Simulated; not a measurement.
**A single-molecule junction: 1,4-phenylene with amine ends, between Au (111) faces with pyramids**

Wanted: the relaxed junction, T(E), conductance and thermopower.

The experiment to be reproduced. STM break junctions of 1,4-benzenediamine between gold in solution at room temperature and 25 mV gave a most frequent conductance of 0.0064 ± 0.0004 G0 (Venkataraman et al., Nano Lett. (2006), arXiv:cond-mat/0603281).

Calculated with an electronic-structure code; DFT PBE, plane waves, PAW; relaxation of a junction, electrodes held but for their tips, in the first sound run; inputs show where later runs differ.

## (1) The structure

The cell holds 105 atoms: 89 Au, 2 N, 6 C and 8 H. Its edges and angles: a = 8.825 Å, b = 8.825 Å, c = 36.267 Å, α = 90.0°, β = 90.0°, γ = 60.0°. Electrodes: Au (111) 3x3 face with a four-atom pyramid; the apex atoms were set 7.782 Å apart; the free molecule is Nc1ccc(N)cc1. Regions: lower lead, 49 atoms (49 Au); bridge, 16 atoms (2 N, 6 C and 8 H); upper lead, 40 atoms (40 Au). The structure is stacked along c, and the current runs across the ab planes.

## (2) Relaxation of the scattering region

The bridge and the electrodes' tips relax, while 81 atoms stay at the lead's spacing, so that the ends still repeat as a lead.

input.yaml

```yaml
crystal:
  lattice:
    - [8.8246926292, 0.0, 0.0]
    - [4.4123463146, 7.6424079975, 0.0]
    - [0.0, 0.0, 36.2667644626]
  atoms:
    - { symbol: Au, position: [0.5, 0.5, 0.0] }
    - { symbol: Au, position: [0.5, 0.833333333, 0.0] }
    - { symbol: Au, position: [0.5, 0.166666667, 0.0] }
    - { symbol: Au, position: [0.833333333, 0.5, 0.0] }
    - { symbol: Au, position: [0.833333333, 0.833333333, 0.0] }
    - { symbol: Au, position: [0.833333333, 0.166666667, 0.0] }
    - { symbol: Au, position: [0.166666667, 0.5, 0.0] }
    - { symbol: Au, position: [0.166666667, 0.833333333, 0.0] }
    - { symbol: Au, position: [0.166666667, 0.166666667, 0.0] }
    - { symbol: Au, position: [0.611111111, 0.611111111, 0.066225293] }
    - { symbol: Au, position: [0.611111111, 0.944444444, 0.066225293] }
    - { symbol: Au, position: [0.611111111, 0.277777778, 0.066225293] }
    - { symbol: Au, position: [0.944444444, 0.611111111, 0.066225293] }
    - { symbol: Au, position: [0.944444444, 0.944444444, 0.066225293] }
    - { symbol: Au, position: [0.944444444, 0.277777778, 0.066225293] }
    - { symbol: Au, position: [0.277777778, 0.611111111, 0.066225293] }
    - { symbol: Au, position: [0.277777778, 0.944444444, 0.066225293] }
    - { symbol: Au, position: [0.277777778, 0.277777778, 0.066225293] }
    - { symbol: Au, position: [0.722222222, 0.722222222, 0.132450587] }
    - { symbol: Au, position: [0.722222222, 0.055555556, 0.132450587] }
    - { symbol: Au, position: [0.722222222, 0.388888889, 0.132450587] }
    - { symbol: Au, position: [0.055555556, 0.722222222, 0.132450587] }
    - { symbol: Au, position: [0.055555556, 0.055555556, 0.132450587] }
    - { symbol: Au, position: [0.055555556, 0.388888889, 0.132450587] }
    - { symbol: Au, position: [0.388888889, 0.722222222, 0.132450587] }
    - { symbol: Au, position: [0.388888889, 0.055555556, 0.132450587] }
    - { symbol: Au, position: [0.388888889, 0.388888889, 0.132450587] }
    - { symbol: Au, position: [0.833333333, 0.833333333, 0.19867588] }
    - { symbol: Au, position: [0.833333333, 0.166666667, 0.19867588] }
    - { symbol: Au, position: [0.833333333, 0.5, 0.19867588] }
[... 19 lines left out ...]
    - { symbol: "N", position: [0.602628075, 0.294681014, 0.43581894] }
    - { symbol: C, position: [0.55600678, 0.387952084, 0.469018514] }
    - { symbol: C, position: [0.662467299, 0.446760889, 0.484296929] }
    - { symbol: C, position: [0.609271724, 0.553184527, 0.515702981] }
    - { symbol: C, position: [0.443992944, 0.612048127, 0.530981479] }
    - { symbol: C, position: [0.337532371, 0.553239471, 0.51570303] }
    - { symbol: C, position: [0.390727975, 0.446815815, 0.484296979] }
    - { symbol: "N", position: [0.397371772, 0.705319067, 0.564181077] }
    - { symbol: H, position: [0.733783158, 0.223414225, 0.43163224] }
    - { symbol: H, position: [0.542698462, 0.223453186, 0.431632189] }
    - { symbol: H, position: [0.789105886, 0.408769068, 0.472171666] }
    - { symbol: H, position: [0.697951756, 0.591133084, 0.527828155] }
    - { symbol: H, position: [0.210893686, 0.591231424, 0.527828247] }
    - { symbol: H, position: [0.302047897, 0.40886743, 0.472171779] }
    - { symbol: H, position: [0.457301417, 0.776546833, 0.568367816] }
    - { symbol: H, position: [0.266216658, 0.776585777, 0.568367825] }
[... 32 lines left out ...]
    - { symbol: Au, position: [0.722222222, 0.055555556, 0.933774707] }
    - { symbol: Au, position: [0.722222222, 0.388888889, 0.933774707] }
    - { symbol: Au, position: [0.055555556, 0.722222222, 0.933774707] }
    - { symbol: Au, position: [0.055555556, 0.055555556, 0.933774707] }
    - { symbol: Au, position: [0.055555556, 0.388888889, 0.933774707] }
    - { symbol: Au, position: [0.388888889, 0.722222222, 0.933774707] }
    - { symbol: Au, position: [0.388888889, 0.055555556, 0.933774707] }
    - { symbol: Au, position: [0.388888889, 0.388888889, 0.933774707] }
kpoints:
  mp_grid: { grid: [2, 2, 1] }
scf:
  occupations: { method: fermi_dirac, width: 0.1 }
hamiltonian:
  xc: pbe
relax:
  constraints:
    - { sites: [0, 1, 2, 3, 4, 5, 6, 7, 8, 9, 10, 11, 12, 13, 14, 15, 16, 17, 18, 19, 20, 21, 22, 23, 24, 25, 26, 27, 28, 29, 30, 31, 32, 33, 34, 35, 36, 37, 38, 39, 40, 41, 42, 43, 44, 69, 70, 71, 72, 73, 74, 75, 76, 77, 78, 79, 80, 81, 82, 83, 84, 85, 86, 87, 88, 89, 90, 91, 92, 93, 94, 95, 96, 97, 98, 99, 100, 101, 102, 103, 104] }
  f_tol: 0.05
  max_steps: 35
```

Command:

```sh
$ dft run input.yaml --threads 16 --pin off --max-ram 61440MiB --backend cuda --events-out ev --progress --plain --runs-dir out
```

Numbers of over 12 decimals in the logs are rounded to 6 here.

The program printed:

```text
Warning: the atoms were moved onto the symmetric positions of the space group found under crystal.symmetry.tolerance 1.0e-5 (fractional; no operation is sought that the atoms, as they stand in a round, miss by more than twice it, and no atom is moved by as much as it), and the run uses the moved positions. Before a round's move an operation carried an atom to 4.83e-6 Å from where it should land, the largest such dist [...]
[...]
SCF 1 converged in 6 iterations: F = -1172679.242024 eV  dr2 = 4.99e-5
[...]
relax step   1: F+E_penalty+E_count = -1172679.24202379 eV  Δ(F+E_penalty+E_count) = +0.000e0 eV  max|allowed force component| = 1.655e0 eV/Å  Δτ_max = 0.0000 Å  (6 SCF iters, dr2 threshold 6.25e-5 eV, accepted)
[...]
SCF 2 converged in 6 iterations: F = -1172680.040176 eV  dr2 = 7.37e-6
[...]
relax step   2: F+E_penalty+E_count = -1172680.04017631 eV  Δ(F+E_penalty+E_count) = -7.982e-1 eV  max|allowed force component| = 3.971e-1 eV/Å  Δτ_max = 0.1946 Å  (6 SCF iters, dr2 threshold 1.00e-4 eV, accepted)
[...]
SCF 3 converged in 6 iterations: F = -1172680.196951 eV  dr2 = 3.02e-6
[...]
relax step   3: F+E_penalty+E_count = -1172680.19695055 eV  Δ(F+E_penalty+E_count) = -1.568e-1 eV  max|allowed force component| = 1.936e-1 eV/Å  Δτ_max = 0.1530 Å  (6 SCF iters, dr2 threshold 9.86e-6 eV, accepted)
[...]
SCF 4 converged in 7 iterations: F = -1172680.214879 eV  dr2 = 8.39e-8
relax step   4: F+E_penalty+E_count = -1172680.21487892 eV  Δ(F+E_penalty+E_count) = -1.793e-2 eV  max|allowed force component| = 3.148e-2 eV/Å  Δτ_max = 0.0362 Å  (7 SCF iters, accepted)
SCF converged after 7 iterations
[...]
- { symbol: Au, position: [0.382973, 0.387356, 0.325391] }
    - { symbol: Au, position: [0.729668, 0.387357, 0.325391] }
    - { symbol: Au, position: [0.387791, 0.724422, 0.326517] }
    - { symbol: Au, position: [0.498211, 0.503570, 0.382909] }
    - { symbol: N, position: [0.595816, 0.308310, 0.433461] }
    - { symbol: C, position: [0.550656, 0.398658, 0.467725] }
    - { symbol: C, position: [0.661927, 0.449830, 0.484000] }
    - { symbol: C, position: [0.611798, 0.550116, 0.516000] }
    - { symbol: C, position: [0.449344, 0.601342, 0.532275] }
    - { symbol: C, position: [0.338073, 0.550170, 0.516000] }
    - { symbol: C, position: [0.388202, 0.449884, 0.484000] }
    - { symbol: N, position: [0.404184, 0.691690, 0.566539] }
    - { symbol: H, position: [0.727357, 0.233877, 0.429268] }
    - { symbol: H, position: [0.538670, 0.233913, 0.429268] }
    - { symbol: H, position: [0.787902, 0.412791, 0.471330] }
    - { symbol: H, position: [0.700767, 0.587113, 0.528670] }
    - { symbol: H, position: [0.212098, 0.587209, 0.528670] }
    - { symbol: H, position: [0.299233, 0.412887, 0.471330] }
    - { symbol: H, position: [0.461330, 0.766087, 0.570732] }
    - { symbol: H, position: [0.272643, 0.766123, 0.570732] }
    - { symbol: Au, position: [0.501789, 0.496430, 0.617091] }
    - { symbol: Au, position: [0.617027, 0.612644, 0.674609] }
    - { symbol: Au, position: [0.270332, 0.612643, 0.674609] }
    - { symbol: Au, position: [0.612209, 0.275578, 0.673483] }
    - { symbol: Au, position: [0.388889, 0.388889, 0.735099] }
    - { symbol: Au, position: [0.388888889, 0.722222222, 0.735099] }
    - { symbol: Au, position: [0.388888889, 0.055556, 0.735099] }
    - { symbol: Au, position: [0.722222, 0.388889, 0.735099] }
    - { symbol: Au, position: [0.722222, 0.722222222, 0.735099] }
    - { symbol: Au, position: [0.722222, 0.055556, 0.735099] }
    - { symbol: Au, position: [0.055556, 0.388889, 0.735099] }
    - { symbol: Au, position: [0.055556, 0.722222222, 0.735099] }
    - { symbol: Au, position: [0.055556, 0.055556, 0.735099] }
    - { symbol: Au, position: [0.5, 0.500000, 0.801324] }
    - { symbol: Au, position: [0.500000, 0.833333, 0.801324] }
    - { symbol: Au, position: [0.500000, 0.166667, 0.801324] }
    - { symbol: Au, position: [0.833333, 0.500000, 0.801324] }
    - { symbol: Au, position: [0.833333, 0.833333, 0.801324] }
    - { symbol: Au, position: [0.833333, 0.166667, 0.801324] }
    - { symbol: Au, position: [0.166667, 0.500000, 0.801324] }
    - { symbol: Au, position: [0.166667, 0.833333, 0.801324] }
    - { symbol: Au, position: [0.166667, 0.166667, 0.801324] }
    - { symbol: Au, position: [0.611111, 0.611111111, 0.867549413] }
    - { symbol: Au, position: [0.611111, 0.944444, 0.867549413] }
    - { symbol: Au, position: [0.611111111, 0.277777778, 0.867549413] }
    - { symbol: Au, position: [0.944444, 0.611111111, 0.867549413] }
    - { symbol: Au, position: [0.944444, 0.944444, 0.867549413] }
    - { symbol: Au, position: [0.944444, 0.277777778, 0.867549413] }
    - { symbol: Au, position: [0.277778, 0.611111111, 0.867549413] }
    - { symbol: Au, position: [0.277778, 0.944444, 0.867549413] }
    - { symbol: Au, position: [0.277778, 0.277777778, 0.867549413] }
    - { symbol: Au, position: [0.722222, 0.722222222, 0.933774707] }
    - { symbol: Au, position: [0.722222, 0.055556, 0.933774707] }
    - { symbol: Au, position: [0.722222, 0.388889, 0.933774707] }
    - { symbol: Au, position: [0.055556, 0.722222222, 0.933774707] }
    - { symbol: Au, position: [0.055556, 0.055556, 0.933774707] }
    - { symbol: Au, position: [0.055556, 0.388889, 0.933774707] }
    - { symbol: Au, position: [0.388888889, 0.722222222, 0.933774707] }
    - { symbol: Au, position: [0.388888889, 0.055556, 0.933774707] }
    - { symbol: Au, position: [0.388889, 0.388889, 0.933774707] }
```

The job ended after 8.8 s (1 × NVIDIA GB200 with 16 threads of Arm Neoverse V2, shared host; peak memory 2.1 GiB).

This run has no spin polarisation although its electron count is odd.

Step by step:

| step | energy less that of the first step (eV) | largest force component (eV/Å) |
| --- | --- | --- |
| 1 | 0.0000 | 1.6550 |
| 2 | -0.7982 | 0.3971 |
| 3 | -0.9549 | 0.1936 |
| 4 | -0.9729 | 0.0315 |

The atoms that moved most (Å):

| atom | dx | dy | dz | length |
| --- | --- | --- | --- | --- |
| Au49 | 0.000 | 0.027 | -0.356 | 0.357 |
| Au66 | 0.000 | -0.027 | 0.356 | 0.357 |
| Au67 | 0.059 | 0.012 | 0.208 | 0.217 |
| Au46 | -0.059 | -0.012 | -0.208 | 0.217 |
| Au68 | -0.059 | 0.012 | 0.208 | 0.217 |
| Au47 | 0.059 | -0.012 | -0.208 | 0.217 |
| Au69 | 0.000 | -0.017 | 0.167 | 0.168 |
| Au48 | 0.000 | 0.017 | -0.167 | 0.168 |

This step gave:

```yaml
energy_at_zero_smearing: -1172679.5264 eV
```

The largest force component on a free atom ends at 0.031 eV/Å, under the limit of 0.05. The apex atoms end 8.49 Å apart, and their nearest bridge atoms lie at 2.36 Å (Au–N) and 2.36 Å (Au–N).

(Continued in part 2 of 3.)

[Logs are printed without paths, hosts, clocks, repeated set-up lines and the standing remarks that a program may print on its own settings, such as how far it seeks lower states.]

[Hosts, paths, dates, database ids (printed as entryN), source tags and the programs' standing remarks are cut or masked in the printed files.]
